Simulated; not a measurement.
**A ladder of settings on glassy Na2MgSi3O8 (182 atoms)**

Aim: see how far forces, energy, pressure and gap of glassy Na2MgSi3O8 (182 atoms) move when the settings change, and what each change costs. A setting counts as converged where the r.m.s. difference of forces stays under 1 % of the r.m.s. force.

Calculated with an electronic-structure code; Kohn-Sham DFT, PBE, PAW (set soft_2), plane waves.

**What experiment says.** The average number of oxygens around magnesium in melt-quenched Na2MgSi3O8 glass was derived from the proportions of four- and six-coordinated Mg seen by ultrahigh-field 25Mg NMR at room temperature (“Evidence for Mixed Mg Coordination Environments in Silicate Glasses: Results from 25Mg NMR Spectroscopy at 35.2 T”, 2023, PMC10726351): number of O about Mg 4.5.

## (1) The starting structure

The cell holds 182 atoms: 13 Mg, 26 Na, 104 O and 39 Si. Cell: a = 13.325 Å, b = 13.325 Å, c = 13.325 Å, α = 90.0°, β = 90.0°, γ = 90.0°. 182 atoms (13 Mg, 26 Na, 104 O, 39 Si) placed at random at 2.58 g/cm³, melted at 4500 K for 20 ps at fixed volume with the Morse and Coulomb pair potential with partial charges (Pedone, Malavasi, Menziani, Cormack and Segre, J. Phys. Chem. B 110, 11780 (2006)). Quenched from 4500 K to 300 K at 20 K/ps and fixed volume, held 5 ps.

Limits known from the start: The quench rate of 20 K/ps is orders of magnitude faster than experiment, which tends to freeze in extra defects. The starting topology of bonds comes from the classical model, and needn't be the one that DFT or experiment would give. Sampling is at Γ alone, for a cell whose shortest periodic width is 13 Å.

## (2) Plane-wave single point

This run is the reference for what follows, at a cutoff of 420 eV.

input.yaml reads:

```yaml
crystal:
  lattice:
    - [13.3247, 0.0, 0.0]
    - [0.0, 13.3247, 0.0]
    - [0.0, 0.0, 13.3247]
  atoms:
    - { symbol: Mg, position: [0.54654, 0.84555, 0.08918] }
    - { symbol: Mg, position: [0.43884, 0.88083, 0.51523] }
    - { symbol: Mg, position: [0.45212, 0.38206, 0.85709] }
    - { symbol: Mg, position: [0.52868, 0.30648, 0.03246] }
    - { symbol: Mg, position: [0.96913, 0.04199, 0.2021] }
    - { symbol: Mg, position: [0.1879, 0.56167, 0.08766] }
    - { symbol: Mg, position: [0.49889, 0.5023, 0.13055] }
    - { symbol: Mg, position: [0.42983, 0.79558, 0.27312] }
    - { symbol: Mg, position: [0.08641, 0.18972, 0.85143] }
    - { symbol: Mg, position: [0.04804, 0.0935, 0.47599] }
    - { symbol: Mg, position: [0.14252, 0.2884, 0.35104] }
    - { symbol: Mg, position: [0.83318, 0.11238, 0.43792] }
    - { symbol: Mg, position: [0.58925, 0.56439, 0.96152] }
    - { symbol: Na, position: [0.92091, 0.79133, 0.2037] }
    - { symbol: Na, position: [0.35766, 0.24713, 0.16572] }
    - { symbol: Na, position: [0.18718, 0.4694, 0.60749] }
    - { symbol: Na, position: [0.23171, 0.12598, 0.60674] }
    - { symbol: Na, position: [0.88586, 0.69752, 0.87352] }
    - { symbol: Na, position: [0.69232, 0.91998, 0.2707] }
    - { symbol: Na, position: [0.96338, 0.92714, 0.40303] }
    - { symbol: Na, position: [0.76214, 0.69413, 0.0318] }
    - { symbol: Na, position: [0.93204, 0.26512, 0.29743] }
    - { symbol: Na, position: [0.17636, 0.65133, 0.2844] }
    - { symbol: Na, position: [0.92749, 0.46965, 0.69543] }
    - { symbol: Na, position: [0.44569, 0.30604, 0.38075] }
    - { symbol: Na, position: [0.70082, 0.8545, 0.57789] }
    - { symbol: Na, position: [0.56572, 0.47338, 0.3869] }
    - { symbol: Na, position: [0.48041, 0.16632, 0.87957] }
    - { symbol: Na, position: [0.29218, 0.33793, 0.49774] }
    - { symbol: Na, position: [0.97835, 0.98897, 0.95709] }
    - { symbol: Na, position: [0.78818, 0.1932, 0.6341] }
    - { symbol: Na, position: [0.1819, 0.41257, 0.80243] }
    [... 144 atom lines left out ...]
    - { symbol: Si, position: [0.5153, 0.96144, 0.73529] }
    - { symbol: Si, position: [0.9111, 0.96102, 0.66263] }
    - { symbol: Si, position: [0.73007, 0.02483, 0.81953] }
    - { symbol: Si, position: [0.04424, 0.27035, 0.64584] }
    - { symbol: Si, position: [0.72374, 0.25344, 0.87377] }
    - { symbol: Si, position: [0.2888, 0.85226, 0.11347] }
kpoints:
  mp_grid: { grid: [1, 1, 1] }
hamiltonian:
  xc: pbe
scf:
  occupations: { method: gaussian, width: 0.025 }
output:
  forces: true
  stress: true
  populations: true
  dos:
    method: { smearing: { sigma: 0.15 } }
    de: 0.1
    projected: { site_lists: { Mg: [Mg], Na: [Na], O: [O], Si: [Si] } }
  eigenvalues: true
  write_density: true
  write_potential: true
  volumetric_format: npy
  elf: true
```

Launch:

```sh
$ dft run input.yaml --threads 8 --pin off --max-ram 15872MiB --backend cpu --events-out ev --progress --plain --runs-dir out
```

Numbers of over 12 decimals in the logs are rounded to 6 here.

Log:

```text
Engine: dft, x86_64-unknown-linux-gnu
Pseudopotentials: kind: paw
Pseudopotential: Mg, paw, valence charge 10, recommended cutoff 420 eV (normal), Mg.paw
Pseudopotential: Na, paw, valence charge 9, recommended cutoff 420 eV (normal), Na.paw
Pseudopotential: O, paw, valence charge 6, recommended cutoff 420 eV (normal), O.paw
Pseudopotential: Si, paw, valence charge 4, recommended cutoff 420 eV (normal), Si.paw
[... 5 lines on functional and potentials left out ...]
Crystal: 182 atoms, lattice volume = 2365.769 Å³
Basis set: ecut = 420 eV, 46297 PW (Γ), exchange–correlation on 180×180×180 points (8 copies of the dense FFT grid, shifted against one another)
Bands: 754, of which v1, the nominal top of the filled ones, is band 572 counted from 1 (571 counted from 0)
Symmetry: 1 space group operations
Space group: P1 (ITA 1), of the structure as read, at distance tolerance 1.3e-4 Å
k-points: 1
[... 9 lines on functional and potentials left out ...]
Initial density: superposition of atomic densities (neutral atoms: chi_scale 0, normalization atom), corrected by the library's trained network
Initial wavefunctions: pseudopotential atomic-orbital guess
Functional: x = pbe(κ = 0.804, μ = 0.219515), c = pbe(β = 0.066725)
SCF iter   1: F=—  HF=-147646.882387 eV  |F-HF|=—  |Δ(HF+E_count)|=         —  Δρ=2.27e-3  dr2=2.72e-1  ethr=1.77e-3  ⟨swp⟩=6.0  Hψ=3129  notcnv=0  defer=62
preconditioner: auto → Resta (q_TF=auto, 2.417 Å⁻¹)  ε∞=2.8  [insulator: Δε(μ)=2.251 eV  Ē_g=17.863 eV  σ=0.025 eV  W_gap=1.00  n_scr=586 (ndim 8)  ℏωp=24.0 eV  f_vac=0.133  D(μ)=0.00/eV (n_scr^D=0)  ε∞_Penn≈2.8]
SCF iter   2: F=—  HF=-147646.823631 eV  |F-HF|=—  |Δ(HF+E_count)|=   5.88e-2  Δρ=1.30e-3  dr2=6.93e-2  ethr=2.38e-5  ⟨swp⟩=2.0  Hψ=1366  notcnv=0  defer=178
SCF iter   3: F=—  HF=-147646.816263 eV  |F-HF|=—  |Δ(HF+E_count)|=   7.37e-3  Δρ=6.49e-4  dr2=1.86e-2  ethr=6.06e-6  ⟨swp⟩=2.0  Hψ=925  notcnv=0  defer=178
SCF iter   4: F=—  HF=-147646.813645 eV  |F-HF|=—  |Δ(HF+E_count)|=   2.62e-3  Δρ=2.32e-4  dr2=1.63e-3  ethr=1.63e-6  ⟨swp⟩=2.0  Hψ=1045  notcnv=0  defer=178
SCF iter   5: F=—  HF=-147646.813926 eV  |F-HF|=—  |Δ(HF+E_count)|=   2.80e-4  Δρ=1.72e-4  dr2=5.84e-4  ethr=1.43e-7  ⟨swp⟩=2.0  Hψ=1362  notcnv=0  defer=178
SCF iter   6: F=—  HF=-147646.813876 eV  |F-HF|=—  |Δ(HF+E_count)|=   5.02e-5  Δρ=4.20e-5  dr2=4.62e-5  ethr=5.11e-8  ⟨swp⟩=2.0  Hψ=960  notcnv=0  defer=178
SCF iter   7: F=—  HF=-147646.814238 eV  |F-HF|=—  |Δ(HF+E_count)|=   3.62e-4  Δρ=1.96e-5  dr2=1.01e-5  ethr=4.04e-9  ⟨swp⟩=2.0  Hψ=1148  notcnv=0  defer=178
SCF iter   8: F=—  HF=-147646.814245 eV  |F-HF|=—  |Δ(HF+E_count)|=   7.84e-6  Δρ=1.26e-5  dr2=3.48e-6  ethr=8.86e-10  ⟨swp⟩=2.0  Hψ=1067  notcnv=0  defer=178
SCF iter   9: F=—  HF=-147646.814246 eV  |F-HF|=—  |Δ(HF+E_count)|=   9.08e-7  Δρ=3.87e-6  dr2=3.91e-7  ethr=3.04e-10  ⟨swp⟩=2.0  Hψ=1067  notcnv=0  defer=178
SCF iter  10: F=-147646.814247 eV  HF=-147646.814247 eV  |F-HF|=2.00e-8  |Δ(HF+E_count)|=   2.91e-7  Δρ=1.92e-6  dr2=8.89e-8  ethr=8.74e-12  ⟨swp⟩=18.0  Hψ=6659  notcnv=0
SCF 1 converged in 10 iterations: F = -147646.814247 eV  dr2 = 8.89e-8
  greatest PAW one-centre occupation: 1.000 electrons in one spin orbital (limit 2), on the Mg atom at site 8 (counted from 0), in its partial waves of l = 0
SCF converged after 10 iterations
Free energy (F): -147646.814247 eV
Harris-Foulkes:  -147646.814247 eV  (|F-HF|=2.00e-8)
Internal energy: -147646.814247 eV  (E = F + TS)
E sigma→0 (E₀):  -147646.814247 eV
Fermi energy:    6.195952 eV
--- Per-component energies (eV) ---
  E_band       = -12466.979319
  E_kinetic    = 24493.542567
  E_local      = -105621.120063  (includes V_loc(G=0)·N_el)
  E_nonlocal   = 10188.012162
  E_hartree    = 38678.786874
  E_xc         = -11345.626411
  E_vxc        = -13574.417545  (∫ρ·V_xc dr)
  E_paw        = -47172.167087  (= ΣΔE_a)
  E_vpaw       = -5310.822745  (= ΣTr[D̂ρ^β])
  E_aug_tail   = 0.264320  (compensation charges beyond the density's cutoff)
  E_ewald      = -56868.506609
  E_smearing   = -0.000000  (= −TS)
  E_closure    = -0.000000  (closes the sum)
  Σ components = -147646.814247   (vs F -147646.814247, Δ=0.00e0)
--- Forces (eV/Å), atoms counted from 1 ---
  atom   1  Mg     0.79452701    -0.24028163     0.75417221
  atom   2  Mg    -1.00373820     0.33644088    -0.30606430
  atom   3  Mg    -0.20041889     0.53820209    -0.84817318
  atom   4  Mg     0.96572218    -0.60815738     1.94951814
  atom   5  Mg     0.90773275    -0.61146876    -0.01396268
  atom   6  Mg     0.20341025    -0.24044684     0.05766129
  atom   7  Mg     0.19384028     0.62492375     2.19508258
  atom   8  Mg     0.41724043    -1.05437110     1.38871209
  atom   9  Mg    -0.58511320    -0.07893021     0.09677679
  atom  10  Mg     0.71514846    -1.25476947     0.44111477
  atom  11  Mg     0.44833827     1.97186415    -0.67401159
  atom  12  Mg     0.68616813    -0.32880529    -0.28147415
  atom  13  Mg     0.77341816     0.50261014    -1.88296382
  atom  14  Na    -0.11534385    -0.15849369     0.40019361
[...]
atom 181  Si    -2.00108684     0.44145852     0.46821173
  atom 182  Si    -2.05633518     2.35905552    -0.22393651
  max |Σ_I F_I| component: 2.20e-4 eV/Å
--- Stress (GPa, compression-positive) ---
        5.066622      -0.933891       0.094399
       -0.933893       4.481006       0.078778
        0.094398       0.078778       5.273990
  P = ⅓ Tr σ = 4.9405 GPa (49.405 kbar)
--- Band table (eV) ---
  k-point 0: bands = ["-70.3444", "-70.2380", "-70.2362", "-70.1113", [... 738 levels ...], "14.5950", "14.6288", "14.6506", "14.6590", "14.6995", "14.7108", "14.7319", "14.7824", "14.7985", "14.8214", "14.8423", "14.8432"]
--- Löwdin populations: 182 sites ---
  site symbol       q [e]
     0     Mg      8.3846
     1     Mg      8.3644
     2     Mg      8.4069
[...]
181     Si      2.2881
  spilling = 0.009937 (of n_electrons = 1144.000000)
```

Wall time 23 s (8 threads of Intel Xeon 6975P-C (Granite Rapids), shared host); peak memory 4.4 GiB; 2.9 min of CPU time.

Numbers from this run:

```yaml
free_energy: -147646.8142 eV
free_energy_per_atom: -811.2462 eV/atom
scf_cycles: 10
pressure: 4.941 GPa
r_m_s_force_component: 1.305 eV/Å
longest_force: 6.594 eV/Å
fermi_energy: 6.196 eV
spacing_of_highest_filled_and_lowest_empty_level: 1.777 eV
spilling_of_the_projection: 0.009937
```

The r.m.s. force component of 1.3 eV/Å and the pressure of 4.9 GPa set the scale for the differences below.

## (3) Dispersion D4

Semilocal functionals miss long-range dispersion, so a term for it is added. Such a term doesn't depend on the density, so the levels stay.

This step: Kohn-Sham DFT, PBE+D4, PAW (set soft_2), plane waves.

input.yaml, the sections that differ from step 2:

```yaml
hamiltonian:
  xc: pbe
  dispersion: d4
output:
  forces: true
  stress: true
  populations: true
  dos:
    method: { smearing: { sigma: 0.1 } }
    de: 0.1
    projected: { site_lists: { Mg: [Mg], Na: [Na], O: [O], Si: [Si] } }
  eigenvalues: true
# crystal, kpoints, scf: as in step 2
```

Log:

```text
[...]
Crystal: 182 atoms, lattice volume = 2365.769 Å³
Basis set: ecut = 420 eV, 46297 PW (Γ), exchange–correlation on 180×180×180 points (8 copies of the dense FFT grid, shifted against one another)
Bands: 754, of which v1, the nominal top of the filled ones, is band 572 counted from 1 (571 counted from 0)
Symmetry: 1 space group operations
[...]
k-points: 1
[...]
SCF iter   1: F=—  HF=-147672.803033 eV  |F-HF|=—  |Δ(HF+E_count)|=         —  Δρ=2.27e-3  dr2=2.72e-1  ethr=1.77e-3  ⟨swp⟩=6.0  Hψ=3129  notcnv=0  defer=62
[...]
SCF iter   9: F=—  HF=-147672.734892 eV  |F-HF|=—  |Δ(HF+E_count)|=   9.08e-7  Δρ=3.87e-6  dr2=3.91e-7  ethr=3.04e-10  ⟨swp⟩=2.0  Hψ=1067  notcnv=0  defer=178
SCF iter  10: F=-147672.734892 eV  HF=-147672.734892 eV  |F-HF|=2.00e-8  |Δ(HF+E_count)|=   2.91e-7  Δρ=1.92e-6  dr2=8.89e-8  ethr=8.74e-12  ⟨swp⟩=14.0  Hψ=4486  notcnv=0
WARN: dispersion: an atom stands within reach of a switch of its C6 between two reference coordination numbers of its element: through that C6 alone, e_disp changes by 0.025 eV or more while the distances to its neighbours run over a stretch of 0.05 Å that contains this geometry (sites counted from 0 in the run's list of atoms or, [...]
SCF 1 converged in 10 iterations: F = -147672.734892 eV  dr2 = 8.89e-8
[...]
SCF converged after 10 iterations
Free energy (F): -147672.734892 eV
[...]
Internal energy: -147672.734892 eV  (E = F + TS)
E sigma→0 (E₀):  -147672.734892 eV
Fermi energy:    6.195952 eV
[...]
Σ components = -147672.734892   (vs F -147672.734892, Δ=0.00e0)
--- Forces (eV/Å), atoms counted from 1 ---
  atom   1  Mg     0.78172381    -0.22855316     0.74296036
  atom   2  Mg    -1.02730855     0.31614855    -0.30408951
  atom   3  Mg    -0.19531362     0.55037384    -0.85431691
  atom   4  Mg     0.97930218    -0.62204853     1.95073673
[...]
atom 182  Si    -2.05453975     2.36765054    -0.21345152
  max |Σ_I F_I| component: 2.20e-4 eV/Å
--- Stress (GPa, compression-positive) ---
        3.320394      -0.933071       0.094605
       -0.933072       2.739392       0.074121
        0.094605       0.074121       3.522169
  P = ⅓ Tr σ = 3.1940 GPa (31.940 kbar)
--- Band table (eV) ---
[...]
--- Löwdin populations: 182 sites ---
  site symbol       q [e]
     0     Mg      8.3846
     1     Mg      8.3644
     2     Mg      8.4069
[...]
181     Si      2.2881
  spilling = 0.009937 (of n_electrons = 1144.000000)
```

Elapsed: 22 s, on 8 threads; peak memory 4.4 GiB.

The program notes that the dispersion model switches parameters near this geometry.

Forces differ from the reference by 12 meV/Å r.m.s., 0.92 % of their size; the pressure by -1.7 GPa. The program warns that the dispersion model switches parameters near this geometry, so part of the change in forces and pressure may be an artefact.

## (4) Cutoff 350 eV

A lower cutoff means fewer plane waves; the question is what that does to the forces. It goes from 420 to 350 eV.

This step: Kohn-Sham DFT, PBE, PAW (set soft_2), plane waves.

Changes to input.yaml since step 3:

```diff
@@ -11,3 +11,2 @@
   xc: pbe
-  dispersion: d4
 scf:
@@ -19,3 +18,3 @@
   dos:
-    method: { smearing: { sigma: 0.1 } }
+    method: { smearing: { sigma: 0.08 } }
     de: 0.1
@@ -23 +22,3 @@
   eigenvalues: true
+basis:
+  ecutwfc: "350 eV"
```

Log:

```text
Warning: basis.ecutwfc = 350 eV is below the records' recommended 420 eV, and the density's cutoff is lower with it unless basis.ecutrho_ratio is high enough to keep the records' density cutoff: compare with a run at a higher cutoff
[...]
Crystal: 182 atoms, lattice volume = 2365.769 Å³
Basis set: ecut = 350 eV, 35273 PW (Γ), exchange–correlation on 180×180×180 points (8 copies of the dense FFT grid, shifted against one another)
Bands: 754, of which v1, the nominal top of the filled ones, is band 572 counted from 1 (571 counted from 0)
Symmetry: 1 space group operations
[...]
k-points: 1
[...]
SCF iter   1: F=—  HF=-147637.878538 eV  |F-HF|=—  |Δ(HF+E_count)|=         —  Δρ=5.31e-3  dr2=3.63e-1  ethr=1.77e-3  ⟨swp⟩=6.0  Hψ=3125  notcnv=0  defer=57
[...]
SCF iter   9: F=—  HF=-147637.889650 eV  |F-HF|=—  |Δ(HF+E_count)|=   1.35e-6  Δρ=4.53e-6  dr2=4.92e-7  ethr=1.94e-10  ⟨swp⟩=2.0  Hψ=1067  notcnv=0  defer=178
SCF iter  10: F=-147637.889650 eV  HF=-147637.889650 eV  |F-HF|=4.09e-8  |Δ(HF+E_count)|=   2.14e-7  Δρ=1.71e-6  dr2=7.37e-8  ethr=8.74e-12  ⟨swp⟩=13.0  Hψ=4468  notcnv=0
SCF 1 converged in 10 iterations: F = -147637.889650 eV  dr2 = 7.37e-8
[...]
SCF converged after 10 iterations
Free energy (F): -147637.889650 eV
[...]
Internal energy: -147637.889650 eV  (E = F + TS)
E sigma→0 (E₀):  -147637.889650 eV
Fermi energy:    6.191792 eV
[...]
Σ components = -147637.889650   (vs F -147637.889650, Δ=0.00e0)
--- Forces (eV/Å), atoms counted from 1 ---
  atom   1  Mg     0.79543449    -0.24233469     0.75644045
  atom   2  Mg    -1.00427237     0.33764229    -0.30432101
  atom   3  Mg    -0.20043585     0.53708982    -0.84576575
  atom   4  Mg     0.96411798    -0.60403599     1.95063610
[...]
atom 182  Si    -2.06621920     2.36697073    -0.22805261
  max |Σ_I F_I| component: 1.72e-4 eV/Å
--- Stress (GPa, compression-positive) ---
        5.004000      -0.932836       0.093451
       -0.932837       4.414815       0.071259
        0.093451       0.071260       5.207574
  P = ⅓ Tr σ = 4.8755 GPa (48.755 kbar)
--- Band table (eV) ---
[...]
--- Löwdin populations: 182 sites ---
  site symbol       q [e]
     0     Mg      8.3833
     1     Mg      8.3633
     2     Mg      8.4055
[...]
181     Si      2.2831
  spilling = 0.009691 (of n_electrons = 1144.000000)
```

Wall time 18 s (8 threads); peak memory 3.6 GiB; 2.1 min of CPU time.

The program notes that the cutoff lies under the one recommended for these potentials.

Forces differ from the reference by 7.2 meV/Å r.m.s., 0.55 % of their size, within a tolerance of 1 %; the energy by +49 meV/atom, the pressure by -0.065 GPa and the gap by -0.0067 eV.

## (5) Functional r2SCAN (500 eV)

The meta-GGA r2SCAN uses the kinetic energy density as well as the density and its gradient. Besides, the cutoff goes from 420 to 500 eV.

This step: Kohn-Sham DFT, r2SCAN, PAW (set soft_2), plane waves.

input.yaml, the sections that differ from step 4:

```yaml
hamiltonian:
  xc: r2scan
output:
  forces: true
  stress: true
  populations: true
  dos:
    method: { smearing: { sigma: 0.15 } }
    de: 0.1
    projected: { site_lists: { Mg: [Mg], Na: [Na], O: [O], Si: [Si] } }
  eigenvalues: true
# crystal, kpoints, scf: as in step 4
# basis: removed
```

Log:

```text
[...]
Crystal: 182 atoms, lattice volume = 2365.769 Å³
Basis set: ecut = 500 eV, 60245 PW (Γ), exchange–correlation on 400×400×400 points (64 copies of the dense FFT grid, shifted against one another)
Bands: 754, of which v1, the nominal top of the filled ones, is band 572 counted from 1 (571 counted from 0)
Symmetry: 1 space group operations
[...]
k-points: 1
[...]
SCF iter   1: F=—  HF=-148008.442113 eV  |F-HF|=—  |Δ(HF+E_count)|=         —  Δρ=8.60e-3  dr2=1.72e0  dr2_τ=1.22e1  ethr=1.77e-3  ⟨swp⟩=6.0  Hψ=3153  notcnv=0  defer=70
[...]
SCF iter   9: F=—  HF=-148012.767615 eV  |F-HF|=—  |Δ(HF+E_count)|=   1.19e-6  Δρ=3.01e-6  dr2=2.76e-7  dr2_τ=2.27e-8  ethr=2.79e-10  ⟨swp⟩=2.0  Hψ=1067  notcnv=0  defer=178
SCF iter  10: F=-148012.767615 eV  HF=-148012.767615 eV  |F-HF|=2.68e-9  |Δ(HF+E_count)|=   3.18e-7  Δρ=2.06e-6  dr2=9.52e-8  dr2_τ=1.15e-8  ethr=8.74e-12  ⟨swp⟩=13.0  Hψ=4369  notcnv=0
SCF 1 converged in 10 iterations: F = -148012.767615 eV  dr2 = 9.52e-8
[...]
SCF converged after 10 iterations
Free energy (F): -148012.767615 eV
[...]
Internal energy: -148012.767615 eV  (E = F + TS)
E sigma→0 (E₀):  -148012.767615 eV
Fermi energy:    6.086923 eV
[...]
Σ components = -148012.767615   (vs F -148012.767615, Δ=0.00e0)
--- Forces (eV/Å), atoms counted from 1 ---
  atom   1  Mg     0.81791900    -0.22586501     0.82062850
  atom   2  Mg    -1.00878641     0.35895948    -0.32857333
  atom   3  Mg    -0.22808704     0.58785357    -0.88991946
  atom   4  Mg     0.98195203    -0.71214318     1.99065966
[...]
atom 182  Si    -2.08719218     2.41894946    -0.18807171
  max |Σ_I F_I| component: 1.18e-4 eV/Å
--- Stress (GPa, compression-positive) ---
        0.673235      -0.950132       0.106681
       -0.950138       0.066552       0.130113
        0.106684       0.130111       0.829025
  P = ⅓ Tr σ = 0.5229 GPa (5.229 kbar)
--- Band table (eV) ---
[...]
--- Löwdin populations: 182 sites ---
  site symbol       q [e]
     0     Mg      8.3595
     1     Mg      8.3410
     2     Mg      8.3824
[...]
181     Si      2.2203
  spilling = 0.009922 (of n_electrons = 1144.000000)
```

Wall time 40 s (8 threads); peak memory 8.1 GiB.

Forces differ from the reference by 140 meV/Å r.m.s., 11 % of their size; the pressure by -4.4 GPa and the gap by +0.50 eV. It took 40 s and 10 cycles; the reference's time can't be set against it, since the two runs asked for unlike analyses.

[end of part 1 of 2]

[Logs are printed without paths, hosts, clocks, repeated set-up lines and the standing remarks that a program may print on its own settings, such as how far it seeks lower states.]

[Hosts, paths, dates, database ids (printed as entryN), source tags and the programs' standing remarks are cut or masked in the printed files.]
